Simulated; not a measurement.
## Molecular dynamics of Rb2S3 (Cmc2_1) (80 atoms)

Aim: follow Rb2S3 (Cmc2_1) (80 atoms) for a short time with forces from DFT, then look at structure and electrons in the last frame.

Method: Kohn-Sham DFT, RPBE, PAW (set soft_2), plane waves.

### Step 1. Starting point

The cell holds 80 atoms: 32 Rb and 48 S. Cell: a = 15.026 Å, b = 10.375 Å, c = 15.538 Å, α = 90.0°, β = 90.0°, γ = 90.0°. It derives from Rb2S3 (Cmc2_1), repeated 2×1×2. Rb2S3, space group Cmc2_1, structure from the Crystallography Open Database, 2 x 1 x 2 conventional cells; every coordinate displaced by a Gaussian of 0.06 Å.

Limits known from the start: The Brillouin zone is sampled at Γ only, in a cell whose shortest periodic width is 10 Å.

### Step 2. Dynamics started at 900 K

A Langevin thermostat couples each atom to a heat bath, at the price of damped dynamics. The time step is 2.0 fs.

input.yaml

```yaml
crystal:
  lattice:
    - [15.026, 0.0, 0.0]
    - [0.0, 10.375, 0.0]
    - [0.0, 0.0, 15.538]
  atoms:
    - { symbol: Rb, position: [0.25429, 0.93322, 0.15885] }
    - { symbol: Rb, position: [0.25101, 0.08149, 0.41085] }
    - { symbol: Rb, position: [0.99991, 0.42817, 0.15971] }
    - { symbol: Rb, position: [0.00043, 0.56898, 0.40661] }
    [... 70 atom lines left out ...]
    - { symbol: S, position: [0.85915, 0.33758, 0.82576] }
    - { symbol: S, position: [0.63709, 0.66212, 0.57927] }
    - { symbol: S, position: [0.74727, 0.70605, 0.50851] }
    - { symbol: S, position: [0.75725, 0.29718, 0.74788] }
    - { symbol: S, position: [0.49516, 0.21321, 0.49735] }
    - { symbol: S, position: [0.50507, 0.79353, 0.75301] }
kpoints:
  mp_grid: { grid: [1, 1, 1] }
hamiltonian:
  xc: rpbe
scf:
  occupations: { method: fermi_dirac, width: 0.025 }
output:
  forces: true
  stress: true
md:
  timestep: 2.0
  n_steps: 59
  ensemble: nvt_langevin
  temperature: 900
  initial_velocities: maxwell_boltzmann
  seed: 1780
```

Started as:

```sh
$ dft run input.yaml --threads 4 --pin off --max-ram 8192MiB --backend cpu --events-out ev --progress --plain --runs-dir out
```

The job ended after 16 min (4 threads of Arm Neoverse V2, shared host; peak memory 2.8 GiB).

The program notes that the SCF threshold is loose for the stress and it switched symmetry off.

Rows from the run:

```csv
time (fs),T (K),potential (meV/atom)
0.0,889,0.0
8.0,886,2.3
16.0,830,10.6
24.0,808,20.5
32.0,675,27.8
40.0,694,37.8
48.0,651,45.1
56.0,732,46.6
62.0,736,50.7
70.0,688,61.6
78.0,589,70.7
86.0,641,69.6
94.0,701,66.5
102.0,698,70.7
110.0,627,68.5
118.0,654,64.9
```

Mean square displacement from the first frame to the last: Rb 0.13 Å², S 0.15 Å².

Table of mean square displacement by time lag:

```csv
time lag (fs),Rb (Å²),S (Å²)
2.0,8.4e-5,2.1e-4
4.0,3.3e-4,8.3e-4
6.0,7.4e-4,0.00185
8.0,0.00131,0.00324
14.0,0.00385,0.00939
16.0,0.00496,0.0120
18.0,0.00619,0.0148
20.0,0.00752,0.0178
22.0,0.00896,0.0210
26.0,0.0121,0.0277
28.0,0.0138,0.0312
32.0,0.0175,0.0382
34.0,0.0195,0.0417
38.0,0.0236,0.0486
40.0,0.0257,0.0521
42.0,0.0279,0.0554
44.0,0.0301,0.0588
46.0,0.0324,0.0621
52.0,0.0395,0.0716
54.0,0.0419,0.0747
56.0,0.0443,0.0777
60.0,0.0492,0.0837
```

Over the second half of 118 fs the temperature averages 664 K with swings of 40 K r.m.s. From first frame to last S has the largest mean square displacement, 0.15 Å² at the end; the farthest move is 0.81 Å. The mean temperature of 664 K lies well off the 900 K of the input, so the thermostat hasn't yet brought the run to equilibrium. The run spans 0.12 ps, too short for its means to be equilibrium values.

### Step 3. Structure statistics late in the run

The g(r) is a mean over the second half; what follows it is taken at the last frame.

Density 2.93 g/cm³, 30.28 Å³ an atom.

Mean of 16 frames. Pair distribution functions g(r), in bins of 0.1 Å:

```csv
r (Å),total,S-S,S-Rb,Rb-Rb
1.75,0.00,0.00,0.00,0.00
1.85,0.02,0.06,0.00,0.00
1.95,0.37,1.03,0.00,0.00
2.05,1.53,4.26,0.00,0.00
2.15,1.73,4.81,0.00,0.00
2.25,0.62,1.74,0.00,0.00
2.35,0.03,0.09,0.00,0.00
2.45,0.00,0.00,0.00,0.00
2.55,0.00,0.00,0.00,0.00
2.65,0.00,0.00,0.00,0.00
2.75,0.00,0.00,0.00,0.00
2.85,0.00,0.00,0.01,0.00
2.95,0.49,0.00,1.02,0.00
3.05,0.93,0.04,1.88,0.07
3.15,1.70,0.53,3.08,0.19
3.25,1.86,0.58,3.40,0.11
3.35,2.18,1.07,3.71,0.06
3.45,2.03,0.61,3.60,0.50
3.55,1.61,0.86,2.68,0.08
3.65,1.56,0.87,2.49,0.33
3.75,1.27,0.72,1.90,0.64
3.85,1.35,0.92,1.60,1.61
3.95,1.27,0.82,1.47,1.67
4.05,1.10,0.59,1.13,2.13
4.15,1.25,0.79,1.18,2.51
4.25,1.14,0.66,0.90,2.92
4.35,1.06,0.75,0.81,2.48
4.45,0.85,0.57,0.70,1.90
4.55,0.62,0.38,0.51,1.52
4.65,0.51,0.25,0.38,1.45
4.75,0.60,0.55,0.40,1.32
4.85,0.59,0.77,0.37,0.85
4.95,0.70,0.93,0.54,0.67
5.05,0.80,1.25,0.52,0.60
5.15,0.77,1.24,0.57,0.35
5.25,1.06,1.81,0.68,0.54
5.35,1.05,1.78,0.74,0.33
5.45,0.78,1.31,0.57,0.24
5.55,0.94,1.53,0.73,0.24
5.65,0.87,1.38,0.64,0.41
5.75,0.93,1.50,0.70,0.36
5.85,0.97,1.32,0.89,0.45
5.95,1.16,1.57,0.90,1.00
6.05,1.14,1.50,0.90,1.06
```

Bonds by pair of elements; cutoffs follow the first minimum of g(r), held within bounds set by covalent radii, and pairs that aren't listed don't count as bonded:

| pair A-B | cutoff (Å) | bonds | mean length (Å) | spread (Å) | shortest (Å) | B about A | A about B |
| --- | --- | --- | --- | --- | --- | --- | --- |
| S-S | 2.68 | 32 | 2.12 | 0.076 | 2.00 | 1.33 | 1.33 |
| S-Rb | 4.23 | 292 | 3.56 | 0.326 | 2.92 | 6.08 | 9.12 |

The cutoff for S-Rb falls short of the minimum of g(r), so counts run low and odd coordinations can be artefacts.

How many atoms have how many bonded neighbours:

```csv
element,mean,6,7,8,9,10,11
Rb,9.12,0,0,7,16,7,2
S,7.42,1,35,5,5,2,0
```

Bond length by coordination (bonds to H left out):

```csv
element,coordination,atoms,mean bond length (Å)
Rb,8,7,3.51
Rb,9,16,3.57
Rb,10,7,3.57
Rb,11,2,3.60
S,6,1,3.29
S,7,35,3.26
S,8,5,3.36
S,9,5,3.41
S,10,2,3.52
```

First main peaks of g(r), for some of the pairs, lie near 2.12 Å (S-S), 3.33 Å (S-Rb) and 4.23 Å (Rb-Rb).

### Step 4. Single point at the last frame

The last frame is solved once more, with the analyses that the dynamics left out.

input.yaml

```yaml
crystal:
  lattice:
    - [15.026, 0.0, 0.0]
    - [0.0, 10.375, 0.0]
    - [0.0, 0.0, 15.538]
  atoms:
    - { symbol: Rb, position: [0.22051, 0.97847, 0.17809] }
    - { symbol: Rb, position: [0.25075, 0.07291, 0.42565] }
    - { symbol: Rb, position: [0.01833, 0.433, 0.16894] }
    - { symbol: Rb, position: [0.00961, 0.59524, 0.41769] }
    [... 70 atom lines left out ...]
    - { symbol: S, position: [0.86166, 0.30592, 0.82608] }
    - { symbol: S, position: [0.63495, 0.63012, 0.57285] }
    - { symbol: S, position: [0.74668, 0.67268, 0.49199] }
    - { symbol: S, position: [0.75103, 0.28007, 0.753] }
    - { symbol: S, position: [0.50916, 0.21933, 0.48857] }
    - { symbol: S, position: [0.48816, 0.80315, 0.74381] }
kpoints:
  mp_grid: { grid: [1, 1, 1] }
hamiltonian:
  xc: rpbe
scf:
  occupations: { method: fermi_dirac, width: 0.025 }
output:
  forces: true
  stress: true
  populations: true
  dos:
    method: { smearing: { sigma: 0.1 } }
    de: 0.1
    projected: { site_lists: { Rb: [Rb], S: [S] } }
  eigenvalues: true
  write_density: true
  write_potential: true
  volumetric_format: npy
  elf: true
```

Elapsed: 36 s, on 4 threads; peak memory 2.7 GiB; 2.3 min of CPU time.

Numbers from this run:

```
free energy                                      : -148291.7991 eV
free energy per atom                             : -1853.6475 eV/atom
SCF cycles                                       : 9
pressure                                         : 3.215 GPa
r.m.s. force component                           : 0.5417 eV/Å
longest force                                    : 1.698 eV/Å
Fermi energy                                     : 5.357 eV
gap (highest filled to lowest empty level) : 0.7091 eV
spilling of the projection                       : 0.008146
```

Length of the force by element:

```csv
element,coordination,atoms,mean length of the force (eV/Å),spread,least,most
Rb,all,32,0.616,0.286,0.190,1.53
S,all,48,1.02,0.346,0.232,1.70
```

Löwdin charges by element (they lack the spilled electrons, 0.059 e an atom on average):

```csv
element,coordination,atoms,mean charge (e),spread,least,most
Rb,all,32,0.767,0.0135,0.740,0.794
S,all,48,-0.413,0.285,-0.692,0.0304
```

Density of states as counts of states in windows of 1 eV (from the Fermi level), total and the larger projections:

| from (eV) | to (eV) | total | S p | Rb s | S s | Rb p |
| --- | --- | --- | --- | --- | --- | --- |
| -18 | -17 | 0.0 | 0.0 | 0.0 | 0.0 | 0.0 |
| -17 | -16 | 10.5 | 1.4 | 0.5 | 8.4 | 0.1 |
| -16 | -15 | 21.5 | 2.5 | 1.1 | 17.7 | 0.2 |
| -15 | -14 | 0.0 | 0.0 | 0.0 | 0.0 | 0.0 |
| -14 | -13 | 17.4 | 2.6 | 0.5 | 12.5 | 1.8 |
| -13 | -12 | 35.6 | 2.2 | 0.5 | 11.5 | 21.4 |
| -12 | -11 | 149.9 | 3.0 | 0.6 | 6.8 | 139.4 |
| -11 | -10 | 48.1 | 2.9 | 0.4 | 19.5 | 25.2 |
| -10 | -9 | 4.9 | 0.5 | 0.1 | 3.6 | 0.8 |
| -9 | -7 | 0.0 | 0.0 | 0.0 | 0.0 | 0.0 |
| -7 | -6 | 1.7 | 1.5 | 0.0 | 0.2 | 0.0 |
| -6 | -5 | 42.5 | 37.1 | 0.8 | 3.7 | 0.4 |
| -5 | -4 | 48.1 | 43.7 | 1.2 | 1.7 | 0.8 |
| -4 | -3 | 3.7 | 3.5 | 0.1 | 0.0 | 0.1 |
| -3 | -2 | 69.2 | 64.2 | 1.8 | 1.0 | 0.7 |
| -2 | -1 | 38.0 | 36.1 | 0.5 | 0.3 | 0.3 |
| -1 | 0 | 20.8 | 19.7 | 0.3 | 0.1 | 0.1 |
| 0 | 1 | 6.6 | 5.0 | 0.3 | 0.7 | 0.0 |
| 1 | 2 | 29.4 | 22.3 | 1.3 | 2.7 | 0.1 |
| 2 | 3 | 27.7 | 17.6 | 3.6 | 2.3 | 0.1 |
| 3 | 4 | 34.5 | 6.2 | 12.4 | 1.1 | 0.1 |

The stored curve holds about 512 of the 576 electrons; the rest, give or take the few that broadening carries across the Fermi level, lie in deeper levels below its range.

The levels nearest the highest filled one (over half full), pooled over k-points and spins:

```
level less the highest filled one (eV)  occupation
                                -0.454           2
                                -0.399           2
                                -0.351           2
                                -0.281           2
                                -0.216           2
                                     0           2
                                 0.709           0
                                  1.04           0
                                  1.10           0
                                  1.42           0
                                  1.50           0
                                  1.57           0
```

Mean Löwdin charges: Rb +0.77, S -0.41 e (they miss 0.81 % of the electrons, so they add up to more than the cell's charge). The largest share in the top eV of filled states is S p (97 % of the projected weight), and in the lowest eV of empty states S p (84 % of the projected weight).

### Step 5. Outcome

```json
{"mean temperature, second half": "663.8 K", "temperature swing, second half": "39.51 K", "mean pressure, second half": "3.74 GPa", "free energy per atom": "-1853.6475 eV/atom", "density": "2.93 g/cm³", "pressure": "3.215 GPa", "r.m.s. force component": "0.5417 eV/Å", "gap (highest filled to lowest empty level)": "0.7091 eV", "wall time of the 2 DFT runs": "16 min"}
```

Over the second half of 118 fs the temperature averages 664 K with swings of 40 K r.m.s. The mean temperature of 664 K lies well off the 900 K of the input, so the thermostat hasn't yet brought the run to equilibrium. The run spans 0.12 ps, too short for its means to be equilibrium values. Filled and empty levels are parted by 0.709 eV at Γ alone; the mesh holds the band edges only if they fold onto it, so the gap at this level can be narrower or closed, while semilocal functionals tend to narrow gaps against experiment.

**Limits.** The pressure of 3.2 GPa is that of one thermal frame at a volume set beforehand, without the kinetic term.

[Logs are printed without paths, hosts, clocks, repeated set-up lines and the standing remarks that a program may print on its own settings, such as how far it seeks lower states.]

[Hosts, paths, dates, database ids (printed as entryN), source tags and the programs' standing remarks are cut or masked in the printed files.]
